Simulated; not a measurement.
# Y_Al in Al2O3 (R-3c), charge +1

How does the lattice of Al2O3 (R-3c) respond to Y_Al at charge +1, and which states lie at the filling edge? The model is a cell of 80 host atoms with 1 Al taken out and 1 Y put in.

Main program and level: unnamed code; plane-wave PAW DFT, PBEsol; relaxation and single points of a defect supercell at fixed charge in a uniform background.

**1. The starting structure**

The cell holds 80 atoms: 31 Al, 1 Y and 48 O. Its edges and angles: a = 10.278 Å, b = 10.278 Å, c = 10.278 Å, α = 55.3°, β = 55.3°, γ = 55.3°. It derives from Al2O3 (space group R-3c). Nearest the centre at fractional (0.426, 0.426, 0.426): Y2 at 0.00 Å, O49 at 1.86 Å, O20 at 1.86 Å, O26 at 1.86 Å, O47 at 1.97 Å, O25 at 1.97 Å, O18 at 1.97 Å, Al1 at 2.66 Å. The cell carries charge +1.

The host's dielectric constants go in as inputs: (3.29, 3.29, 3.26) for the electrons alone, (9.66, 9.66, 11.75) with the ions, from a response run on this crystal (DFPT, PBEsol) at that run's own cell.

The cell's shortest repeat is 9.5 Å.

Spin is on, and the cell's moment is fixed at 1 μB.

**2. Relaxing the atoms, PBEsol**

Random displacements of about 0.05 Å break the site symmetry at the start, so that the relaxation can reach a distorted minimum if there is one. Forces are taken at one point at (¼, ¼, ¼). The cell holds 1 electron fewer than the neutral one, with a uniform background that keeps it neutral on the whole. The electron count is odd, so at least one spin is unpaired; this run locks the moment at 1 μB.

File qp1_M1.relax/input.yaml:

```yaml
crystal:
  lattice:
    - [4.77330533, 2.75586912, 8.67524507]
    - [-4.77330533, 2.75586912, 8.67524507]
    - [0.0, -5.51173823, 8.67524507]
  atoms:
    - { symbol: Al, position: [0.3239766, 0.3239766, 0.3239766] }
    - { symbol: "Y", position: [0.4260234, 0.4260234, 0.4260234] }
    - { symbol: Al, position: [0.0739766, 0.0739766, 0.0739766] }
    - { symbol: Al, position: [0.1760234, 0.1760234, 0.1760234] }
    - { symbol: O, position: [0.22208415, 0.02791585, 0.375] }
    - { symbol: O, position: [0.47208415, 0.125, 0.27791585] }
    - { symbol: O, position: [0.02791585, 0.375, 0.22208415] }
    - { symbol: O, position: [0.375, 0.22208415, 0.02791585] }
    - { symbol: O, position: [0.125, 0.27791585, 0.47208415] }
    - { symbol: O, position: [0.27791585, 0.47208415, 0.125] }
    - { symbol: Al, position: [0.3239766, 0.3239766, 0.8239766] }
    - { symbol: Al, position: [0.4260234, 0.4260234, 0.9260234] }
    - { symbol: Al, position: [0.0739766, 0.0739766, 0.5739766] }
    - { symbol: Al, position: [0.1760234, 0.1760234, 0.6760234] }
    - { symbol: O, position: [0.22208415, 0.02791585, 0.875] }
    - { symbol: O, position: [0.47208415, 0.125, 0.77791585] }
    - { symbol: O, position: [0.02791585, 0.375, 0.72208415] }
    - { symbol: O, position: [0.375, 0.22208415, 0.52791585] }
    - { symbol: O, position: [0.125, 0.27791585, 0.97208415] }
    - { symbol: O, position: [0.27791585, 0.47208415, 0.625] }
    - { symbol: Al, position: [0.3239766, 0.8239766, 0.3239766] }
    - { symbol: Al, position: [0.4260234, 0.9260234, 0.4260234] }
    - { symbol: Al, position: [0.0739766, 0.5739766, 0.0739766] }
    - { symbol: Al, position: [0.1760234, 0.6760234, 0.1760234] }
    - { symbol: O, position: [0.22208415, 0.52791585, 0.375] }
    - { symbol: O, position: [0.47208415, 0.625, 0.27791585] }
    - { symbol: O, position: [0.02791585, 0.875, 0.22208415] }
    - { symbol: O, position: [0.375, 0.72208415, 0.02791585] }
    - { symbol: O, position: [0.125, 0.77791585, 0.47208415] }
    - { symbol: O, position: [0.27791585, 0.97208415, 0.125] }
    - { symbol: Al, position: [0.3239766, 0.8239766, 0.8239766] }
    - { symbol: Al, position: [0.4260234, 0.9260234, 0.9260234] }
    - { symbol: Al, position: [0.0739766, 0.5739766, 0.5739766] }
    - { symbol: Al, position: [0.1760234, 0.6760234, 0.6760234] }
    - { symbol: O, position: [0.22208415, 0.52791585, 0.875] }
    - { symbol: O, position: [0.47208415, 0.625, 0.77791585] }
    - { symbol: O, position: [0.02791585, 0.875, 0.72208415] }
    - { symbol: O, position: [0.375, 0.72208415, 0.52791585] }
    - { symbol: O, position: [0.125, 0.77791585, 0.97208415] }
    - { symbol: O, position: [0.27791585, 0.97208415, 0.625] }
    - { symbol: Al, position: [0.8239766, 0.3239766, 0.3239766] }
    - { symbol: Al, position: [0.9260234, 0.4260234, 0.4260234] }
    - { symbol: Al, position: [0.5739766, 0.0739766, 0.0739766] }
    - { symbol: Al, position: [0.6760234, 0.1760234, 0.1760234] }
    - { symbol: O, position: [0.72208415, 0.02791585, 0.375] }
    - { symbol: O, position: [0.97208415, 0.125, 0.27791585] }
    - { symbol: O, position: [0.52791585, 0.375, 0.22208415] }
    - { symbol: O, position: [0.875, 0.22208415, 0.02791585] }
    - { symbol: O, position: [0.625, 0.27791585, 0.47208415] }
    - { symbol: O, position: [0.77791585, 0.47208415, 0.125] }
    - { symbol: Al, position: [0.8239766, 0.3239766, 0.8239766] }
    - { symbol: Al, position: [0.9260234, 0.4260234, 0.9260234] }
    - { symbol: Al, position: [0.5739766, 0.0739766, 0.5739766] }
    - { symbol: Al, position: [0.6760234, 0.1760234, 0.6760234] }
    - { symbol: O, position: [0.72208415, 0.02791585, 0.875] }
    - { symbol: O, position: [0.97208415, 0.125, 0.77791585] }
    - { symbol: O, position: [0.52791585, 0.375, 0.72208415] }
    - { symbol: O, position: [0.875, 0.22208415, 0.52791585] }
    - { symbol: O, position: [0.625, 0.27791585, 0.97208415] }
    - { symbol: O, position: [0.77791585, 0.47208415, 0.625] }
    - { symbol: Al, position: [0.8239766, 0.8239766, 0.3239766] }
    - { symbol: Al, position: [0.9260234, 0.9260234, 0.4260234] }
    - { symbol: Al, position: [0.5739766, 0.5739766, 0.0739766] }
    - { symbol: Al, position: [0.6760234, 0.6760234, 0.1760234] }
    - { symbol: O, position: [0.72208415, 0.52791585, 0.375] }
    - { symbol: O, position: [0.97208415, 0.625, 0.27791585] }
    - { symbol: O, position: [0.52791585, 0.875, 0.22208415] }
    - { symbol: O, position: [0.875, 0.72208415, 0.02791585] }
    - { symbol: O, position: [0.625, 0.77791585, 0.47208415] }
    - { symbol: O, position: [0.77791585, 0.97208415, 0.125] }
    - { symbol: Al, position: [0.8239766, 0.8239766, 0.8239766] }
    - { symbol: Al, position: [0.9260234, 0.9260234, 0.9260234] }
    - { symbol: Al, position: [0.5739766, 0.5739766, 0.5739766] }
    - { symbol: Al, position: [0.6760234, 0.6760234, 0.6760234] }
    - { symbol: O, position: [0.72208415, 0.52791585, 0.875] }
    - { symbol: O, position: [0.97208415, 0.625, 0.77791585] }
    - { symbol: O, position: [0.52791585, 0.875, 0.72208415] }
    - { symbol: O, position: [0.875, 0.72208415, 0.52791585] }
    - { symbol: O, position: [0.625, 0.77791585, 0.97208415] }
    - { symbol: O, position: [0.77791585, 0.97208415, 0.625] }
  host:
    repeats: [2, 2, 2]
    atoms:
      - { symbol: Al, position: [0.6479532, 0.6479532, 0.6479532] }
      - { symbol: Al, position: [0.8520468, 0.8520468, 0.8520468] }
      # ... 8 more atoms of the perfect host
total_charge: 1
basis:
  ecutwfc: 420
  xc_grid: 2
hamiltonian:
  xc: pbesol
  pseudopotentials: { kind: paw, paw: { folder: soft_1 }, xc_functional: pbe }
kpoints:
  mp_grid: { grid: [1, 1, 1], shift: [0.25, 0.25, 0.25] }
magnetization:
  spin_polarized: true
  initial_magnetization: 1
  spin_locking: { lock_magnetization: hard }
scf:
  occupations: { method: fixed }
  max_iter: 60
output:
  forces: true
  charged_corrections:
    epsilon: [3.29, 3.29, 3.26]
    static_epsilon: [9.66, 9.66, 11.75]
    defect_position: [0.426023, 0.426023, 0.426023]
relax:
  f_tol: 0.02
  max_steps: 80
  random_displacement: { amplitude: 0.05, seed: 469 }
checkpoint:
  write: "../qp1_M1.relax.run"
  compress: false
  write_wavefunctions: true
  write_every: 100000
```

The run is started by

```bash
dft run input.yaml --threads 4 --pin off --max-ram 7536MiB --backend cpu --events-out ev --progress --plain --runs-dir out
```

Numbers of over 12 decimals in the logs are rounded to 6 here.

The log of the run:

```text
[... repeated set-up lines and file paths are left out, and long positions are rounded to six places ...]
Engine: dft, x86_64-unknown-linux-gnu
Pseudopotentials: kind: paw
Pseudopotential: Al, paw, valence charge 3, recommended cutoff 420 eV (normal), soft_1/Al.paw
Pseudopotential: Y, paw, valence charge 11, recommended cutoff 420 eV (normal), soft_1/Y.paw
Pseudopotential: O, paw, valence charge 6, recommended cutoff 420 eV (normal), soft_1/O.paw
Functional definition: PBEsol
  exchange = pbesol_x
  correlation = pbesol_c
Crystal: 80 atoms, lattice volume = 684.717 Å³
Basis set: ecut = 420 eV, 13355 PW (Γ), exchange–correlation on 144×144×144 points (8 copies of the dense FFT grid, shifted against one another)
Bands: 276, of which v1, the nominal top of the filled ones, is band 196 counted from 1 (195 counted from 0)
Symmetry: 1 space group operations
k-points: 1
Non-local potential: Al, projectors of the file, l = 0: 2, l = 1: 2, l = 2: 1
Non-local potential: Y, projectors of the file, l = 0: 3, l = 1: 2, l = 2: 2, l = 3: 1
Non-local potential: O, projectors of the file, l = 0: 2, l = 1: 2, l = 2: 1
PAW form: soft (Blöchl's): semilocal exchange-correlation on the pseudo side does not see the compensation charge
PAW frozen core: Al, regenerated for the run's functional, and the local potential with it (the file was generated under x = pbe(κ = 0.804, μ = 0.219515), c = pbe(β = 0.066725))
PAW frozen core: Y, regenerated for the run's functional, and the local potential with it (the file was generated under x = pbe(κ = 0.804, μ = 0.219515), c = pbe(β = 0.066725))
PAW frozen core: O, regenerated for the run's functional, and the local potential with it (the file was generated under x = pbe(κ = 0.804, μ = 0.219515), c = pbe(β = 0.066725))
PAW one-centre angular grid: Al, 110 points (default); XC on 64 Gauss nodes
PAW one-centre angular grid: Y, 590 points (default); XC on 64 Gauss nodes
PAW one-centre angular grid: O, 110 points (default); XC on 64 Gauss nodes
Initial density: superposition of atomic densities (chi_scale 0.1, normalization cell, long waves kept (reshape's long-wave potential 0.28 eV rms))
Starting moments: Σ|m| = 1 μB on 80 of 80 sites
Initial wavefunctions: pseudopotential atomic-orbital guess
Functional: x = pbesol(κ = 0.804, μ = 0.123457), c = pbesol(β = 0.046)
SCF iter   1: F=—  HF=-47137.541339 eV  |F-HF|=—  |Δ(HF+E_count)|=         —  Δρ=6.16e-2 (↑6.16e-2 ↓6.11e-2)  dr2=1.14e2  dr2_m=1.62e-1  M=1.000 μB ∫|m|=1.012 μB  β_m=0.30  ethr=3.10e-3  ⟨swp⟩=5.0  Hψ=1688  notcnv=0  defer=154
preconditioner: auto → Resta (q_TF=auto, 2.485 Å⁻¹)  ε∞=3.4  [insulator: Δε(μ)=0.089 eV  Ē_g=18.225 eV  n_scr=174 (ndim 8)  ℏωp=28.0 eV  f_vac=0.000  ε∞_Penn≈3.4]
spin=Collinear: Resta preconditioning applied to the charge; magnetization (m = ρ↑ − ρ↓) channel mixes plain (no charge-response kernel on spin).
SCF iter   2: F=—  HF=-47112.987100 eV  |F-HF|=—  |Δ(HF+E_count)|=    2.46e1  Δρ=3.10e-2 (↑3.10e-2 ↓3.08e-2)  dr2=3.48e1  dr2_m=5.01e-2  M=1.000 μB ∫|m|=1.026 μB  β_m=0.45  ethr=3.10e-3  ⟨swp⟩=3.0  Hψ=972  notcnv=0  defer=152
SCF iter   3: F=—  HF=-47103.282896 eV  |F-HF|=—  |Δ(HF+E_count)|=    9.70e0  Δρ=2.29e-2 (↑1.28e-2 ↓2.29e-2)  dr2=6.84e0  dr2_m=4.18e-1  M=1.000 μB ∫|m|=1.159 μB  β_m=0.47  ethr=3.10e-3  ⟨swp⟩=3.5  Hψ=979  notcnv=0  defer=157
SCF iter   4: F=—  HF=-47102.688136 eV  |F-HF|=—  |Δ(HF+E_count)|=   5.95e-1  Δρ=1.70e-2 (↑7.98e-3 ↓1.70e-2)  dr2=3.06e0  dr2_m=3.15e-1  M=1.000 μB ∫|m|=1.127 μB  β_m=0.48  ethr=1.75e-3  ⟨swp⟩=2.0  Hψ=722  notcnv=0  defer=157
SCF iter   5: F=—  HF=-47102.585527 eV  |F-HF|=—  |Δ(HF+E_count)|=   1.03e-1  Δρ=1.38e-2 (↑5.66e-3 ↓1.38e-2)  dr2=2.05e0  dr2_m=2.08e-1  M=1.000 μB ∫|m|=1.112 μB  β_m=0.42  ethr=7.82e-4  ⟨swp⟩=2.5  Hψ=798  notcnv=0  defer=157
SCF iter   6: F=—  HF=-47102.361305 eV  |F-HF|=—  |Δ(HF+E_count)|=   2.24e-1  Δρ=8.78e-3 (↑3.11e-3 ↓8.78e-3)  dr2=8.20e-1  dr2_m=9.12e-2  M=1.000 μB ∫|m|=1.106 μB  β_m=0.39  ethr=5.25e-4  ⟨swp⟩=2.0  Hψ=634  notcnv=0  defer=157
SCF iter   7: F=—  HF=-47102.319616 eV  |F-HF|=—  |Δ(HF+E_count)|=   4.17e-2  Δρ=4.70e-3 (↑1.75e-3 ↓4.70e-3)  dr2=2.09e-1  dr2_m=3.20e-2  M=1.000 μB ∫|m|=1.087 μB  β_m=0.38  ethr=2.10e-4  ⟨swp⟩=2.5  Hψ=602  notcnv=0  defer=157
SCF iter   8: F=—  HF=-47102.309750 eV  |F-HF|=—  |Δ(HF+E_count)|=   9.87e-3  Δρ=3.60e-3 (↑7.88e-4 ↓3.60e-3)  dr2=1.24e-1  dr2_m=1.90e-2  M=1.000 μB ∫|m|=1.088 μB  β_m=0.50  ethr=5.34e-5  ⟨swp⟩=2.0  Hψ=488  notcnv=0  defer=157
SCF iter   9: F=—  HF=-47102.317925 eV  |F-HF|=—  |Δ(HF+E_count)|=   8.17e-3  Δρ=6.64e-3 (↑3.49e-4 ↓6.64e-3)  dr2=3.72e-1  dr2_m=6.78e-2  M=1.000 μB ∫|m|=1.097 μB  β_m=0.39  ethr=3.18e-5  ⟨swp⟩=2.0  Hψ=553  notcnv=0  defer=157  recentre
SCF iter  10: F=—  HF=-47102.305836 eV  |F-HF|=—  |Δ(HF+E_count)|=   1.21e-2  Δρ=1.35e-3 (↑4.33e-4 ↓1.35e-3)  dr2=1.62e-2  dr2_m=2.71e-3  M=1.000 μB ∫|m|=1.084 μB  β_m=0.39  ethr=3.18e-5  ⟨swp⟩=2.0  Hψ=406  notcnv=0  defer=157
SCF iter  11: F=—  HF=-47102.305383 eV  |F-HF|=—  |Δ(HF+E_count)|=   4.53e-4  Δρ=7.45e-4 (↑2.06e-4 ↓7.45e-4)  dr2=5.01e-3  dr2_m=8.26e-4  M=1.000 μB ∫|m|=1.084 μB  β_m=0.48  ethr=4.14e-6  ⟨swp⟩=2.0  Hψ=411  notcnv=0  defer=157
[...]
relax step   1: F+E_penalty+E_count = -47102.30588783 eV  Δ(F+E_penalty+E_count) = +0.000e0 eV  max|allowed force component| = 7.076e0 eV/Å  Δτ_max = 0.0000 Å  (16 SCF iters, dr2 threshold 1.00e-5 eV, accepted)
[...]
relax step   2: F+E_penalty+E_count = -47107.01325267 eV  Δ(F+E_penalty+E_count) = -4.707e0 eV  max|allowed force component| = 2.394e0 eV/Å  Δτ_max = 0.1795 Å  (12 SCF iters, dr2 threshold 1.00e-4 eV, accepted)
relax step   3: F+E_penalty+E_count = -47108.27706906 eV  Δ(F+E_penalty+E_count) = -1.264e0 eV  max|allowed force component| = 5.238e-1 eV/Å  Δτ_max = 0.2000 Å  (11 SCF iters, dr2 threshold 1.00e-4 eV, accepted)
relax step   4: F+E_penalty+E_count = -47108.44530122 eV  Δ(F+E_penalty+E_count) = -1.682e-1 eV  max|allowed force component| = 2.748e-1 eV/Å  Δτ_max = 0.0828 Å  (12 SCF iters, dr2 threshold 1.72e-5 eV, accepted)
relax step   5: F+E_penalty+E_count = -47108.46013530 eV  Δ(F+E_penalty+E_count) = -1.483e-2 eV  max|allowed force component| = 6.916e-2 eV/Å  Δτ_max = 0.0151 Å  (10 SCF iters, dr2 threshold 4.72e-6 eV, accepted)
relax step   6: F+E_penalty+E_count = -47108.46163744 eV  Δ(F+E_penalty+E_count) = -1.502e-3 eV  max|allowed force component| = 3.130e-2 eV/Å  Δτ_max = 0.0080 Å  (12 SCF iters, accepted)
[...]
relax step   7: F+E_penalty+E_count = -47108.46189424 eV  Δ(F+E_penalty+E_count) = -2.568e-4 eV  max|allowed force component| = 1.422e-2 eV/Å  Δτ_max = 0.0035 Å  (10 SCF iters, accepted)
NSCF: frozen V_eff on 1 k-points
the band table was solved once a step of the walk had ended and its energy, with any forces and stress, was formed, with the checks that follow a solve (2857 applications of the Hamiltonian). They found nothing against the state; [...]
SCF converged after 10 iterations
Stability checked in part: among states of this total moment the steps that led to this state did not find it unstable. No probe was made; neither looks for a lower state of another moment (fixed_total_moment; see scf.lower_state_search)
Magnetization: 1.0000 μB (196.0000 up, 195.0000 down)
Absolute magnetization: 1.0866 μB (∫|ρ↑−ρ↓|, with the PAW one-centre terms)
Spin contamination: 0.0006 ħ² per cell (⟨S²⟩ above its minimum at these occupations)
Per-site moments (μB) at R_I (Å): [(-0.000441452, 0.769198), (0.012162, 0.852326), (-0.000107074, 0.767961), [... 77 left out ...]
Free energy (F): -47108.461894 eV
Harris-Foulkes:  -47108.461894 eV  (|F-HF|=1.44e-9)
Internal energy: -47108.461894 eV  (E = F + TS)
E sigma→0 (E₀):  -47108.461894 eV
Fermi energy:    7.920370 (↑ 7.815882, ↓ 7.920370) eV
--- Per-component energies (eV) ---
  E_band       = 431.635636
  E_kinetic    = 9388.225251
  E_local      = -16110.341152  (includes V_loc(G=0)·N_el)
  E_nonlocal   = 2847.475677
  E_hartree    = 6076.513647
  E_xc         = -4815.983305
  E_vxc        = -5584.891932  (∫ρ·V_xc dr)
  E_paw        = -24486.352001  (= ΣΔE_a)
  E_vpaw       = -2261.897630  (= ΣTr[D̂ρ^β])
  E_aug_tail   = 0.038025  (compensation charges beyond the density's cutoff)
  E_ewald      = -20010.473940
  E_core_change = 2.435904  (= ΣΔE_core)
  E_smearing   = -0.000000  (= −TS)
  E_closure    = -0.000000  (closes the sum)
  E_deformation_potential = 18.971289  (in the stress; not in F)
  Σ components = -47108.461894   (vs F -47108.461894, Δ=0.00e0)
--- Forces (eV/Å), atoms counted from 1 ---
  atom   1  Al     0.00045237     0.00044273    -0.00337044
  atom   2  Y      0.00150403    -0.00051599    -0.00067895
  [... 15 atoms left out ...]
  atom  18  O     -0.00072790     0.00161953    -0.00039842
  [... 1 atom left out ...]
  atom  20  O      0.00775624     0.00663237     0.00400865
  [... 4 atoms left out ...]
  atom  25  O      0.00024874     0.00272362    -0.00364957
  atom  26  O     -0.00467178    -0.00606234     0.00318499
  [... 20 atoms left out ...]
  atom  47  O     -0.00193080    -0.00489970     0.00253718
  [... 1 atom left out ...]
  atom  49  O     -0.00836781    -0.00225433     0.00548351
  [... 3 atoms left out ...]
  atom  53  Al     0.00024621    -0.00030258    -0.00717869
  [... 9 atoms left out ...]
  atom  63  Al    -0.00034704    -0.00051773     0.00590223
  [... 17 atoms left out ...]
  max |Σ_I F_I| component: 6.79e-6 eV/Å
--- Charged-cell corrections in eV (Makov–Payne, q = +1.000 e, ε = [9.660, 9.660, 11.750]) ---
  F (periodic)     = -47108.461894  (uncorrected; the corrections below are reported, never added to it)
  E_corr1          = +0.228800  (monopole, q²α_M/2ε̄L, of the cell on which ε is isotropic)
  F Makov-Payne    = -47108.233095  (F + E_corr1; no measured alignment; for a localised charge, not one spread in a band: unchecked)
  no potential alignment in this run, which stands beside a crystal: run the host's input off dft write-host-input, and read the two finished runs by dft place-levels (neither reads a slab, a wire or a sheet, whose cell leaves a vacuum)
--- Band table (eV) ---
  k-point 0 ↑: bands = ["-31.0091", "-12.4802", "-12.4596", "-11.9361", [... 268 left out ...] "20.6332", "20.7614", "20.7844", "20.9249"]
  k-point 0 ↓: bands = ["-30.9941", "-12.4282", "-12.4145", "-11.9126", [... 268 left out ...] "20.6409", "20.7693", "20.7931", "20.9303"]
--- Relaxed structure (7 steps of the walk, 7 accepted, 0 SCFs on fresh bases) ---
  F+E_penalty+E_count = -47108.46189424 eV   max|allowed force component| = 1.422e-2 eV/Å
  atoms:
    - { symbol: Al, position: [0.325285, 0.324751, 0.325184] }
    - { symbol: Y, position: [0.437708, 0.438348, 0.438274] }
    [... 15 atoms left out ...]
    - { symbol: O, position: [0.379401, 0.210106, 0.529167] }
    [... 1 atom left out ...]
    - { symbol: O, position: [0.244113, 0.472129, 0.661482] }
    [... 4 atoms left out ...]
    - { symbol: O, position: [0.210559, 0.528732, 0.379214] }
    - { symbol: O, position: [0.473245, 0.660678, 0.243958] }
    [... 20 atoms left out ...]
    - { symbol: O, position: [0.529405, 0.378763, 0.210465] }
    [... 1 atom left out ...]
    - { symbol: O, position: [0.660559, 0.244574, 0.472607] }
    [... 3 atoms left out ...]
    - { symbol: Al, position: [0.579272, 0.063632, 0.575323] }
    [... 9 atoms left out ...]
    - { symbol: Al, position: [0.575805, 0.578450, 0.063595] }
    [... 17 atoms left out ...]
```

Elapsed: 8 min, on 4 threads of AMD EPYC 7571, shared host; peak memory 2.4 GiB.

Step by step:

```tsv
step	energy less that of the first step (eV)	largest force component (eV/Å)
1	0.0000	7.0757
2	-4.7074	2.3944
3	-5.9712	0.5238
4	-6.1394	0.2748
5	-6.1542	0.0692
6	-6.1557	0.0313
7	-6.1560	0.0142
```

The atoms that moved most (Å, from the sites as typed, ahead of the random displacement, the mean shift of all atoms taken out):

```tsv
atom	dx	dy	dz	length
O20	-0.164	-0.293	0.023	0.337
O26	-0.168	0.289	0.024	0.335
O49	0.326	0.004	0.023	0.327
Y2	-0.006	-0.001	0.314	0.314
O25	-0.062	-0.052	-0.057	0.099
O47	-0.014	0.079	-0.056	0.098
O18	0.075	-0.027	-0.056	0.097
Al11	0.007	-0.088	0.037	0.096
```

The largest force component ends at 0.0142 eV/Å, within the tolerance of 0.02 eV/Å. The energy fell by 6.16 eV, counted from the randomly displaced start.

Neighbours of Y2 at the end:

```tsv
atom	distance (Å)
O49	2.066
O20	2.067
O26	2.067
O25	2.277
O18	2.281
O47	2.283
Al1	2.942
Al33	2.948
Al63	2.953
Al53	2.953
```

(Part 1 of 2 ends here.)

[Logs are printed without paths, hosts, clocks, repeated set-up lines and the standing remarks that a program may print on its own settings, such as how far it seeks lower states.]

[Hosts, paths, dates, database ids (printed as entryN), source tags and the programs' standing remarks are cut or masked in the printed files.]

[A defect's name tells the site on which it was built; relaxed atoms can leave that site.]

[For some hosts the program warned that the k-mesh of the response run may be too coarse for force constants and the static dielectric constant; such warnings are not shown here.]
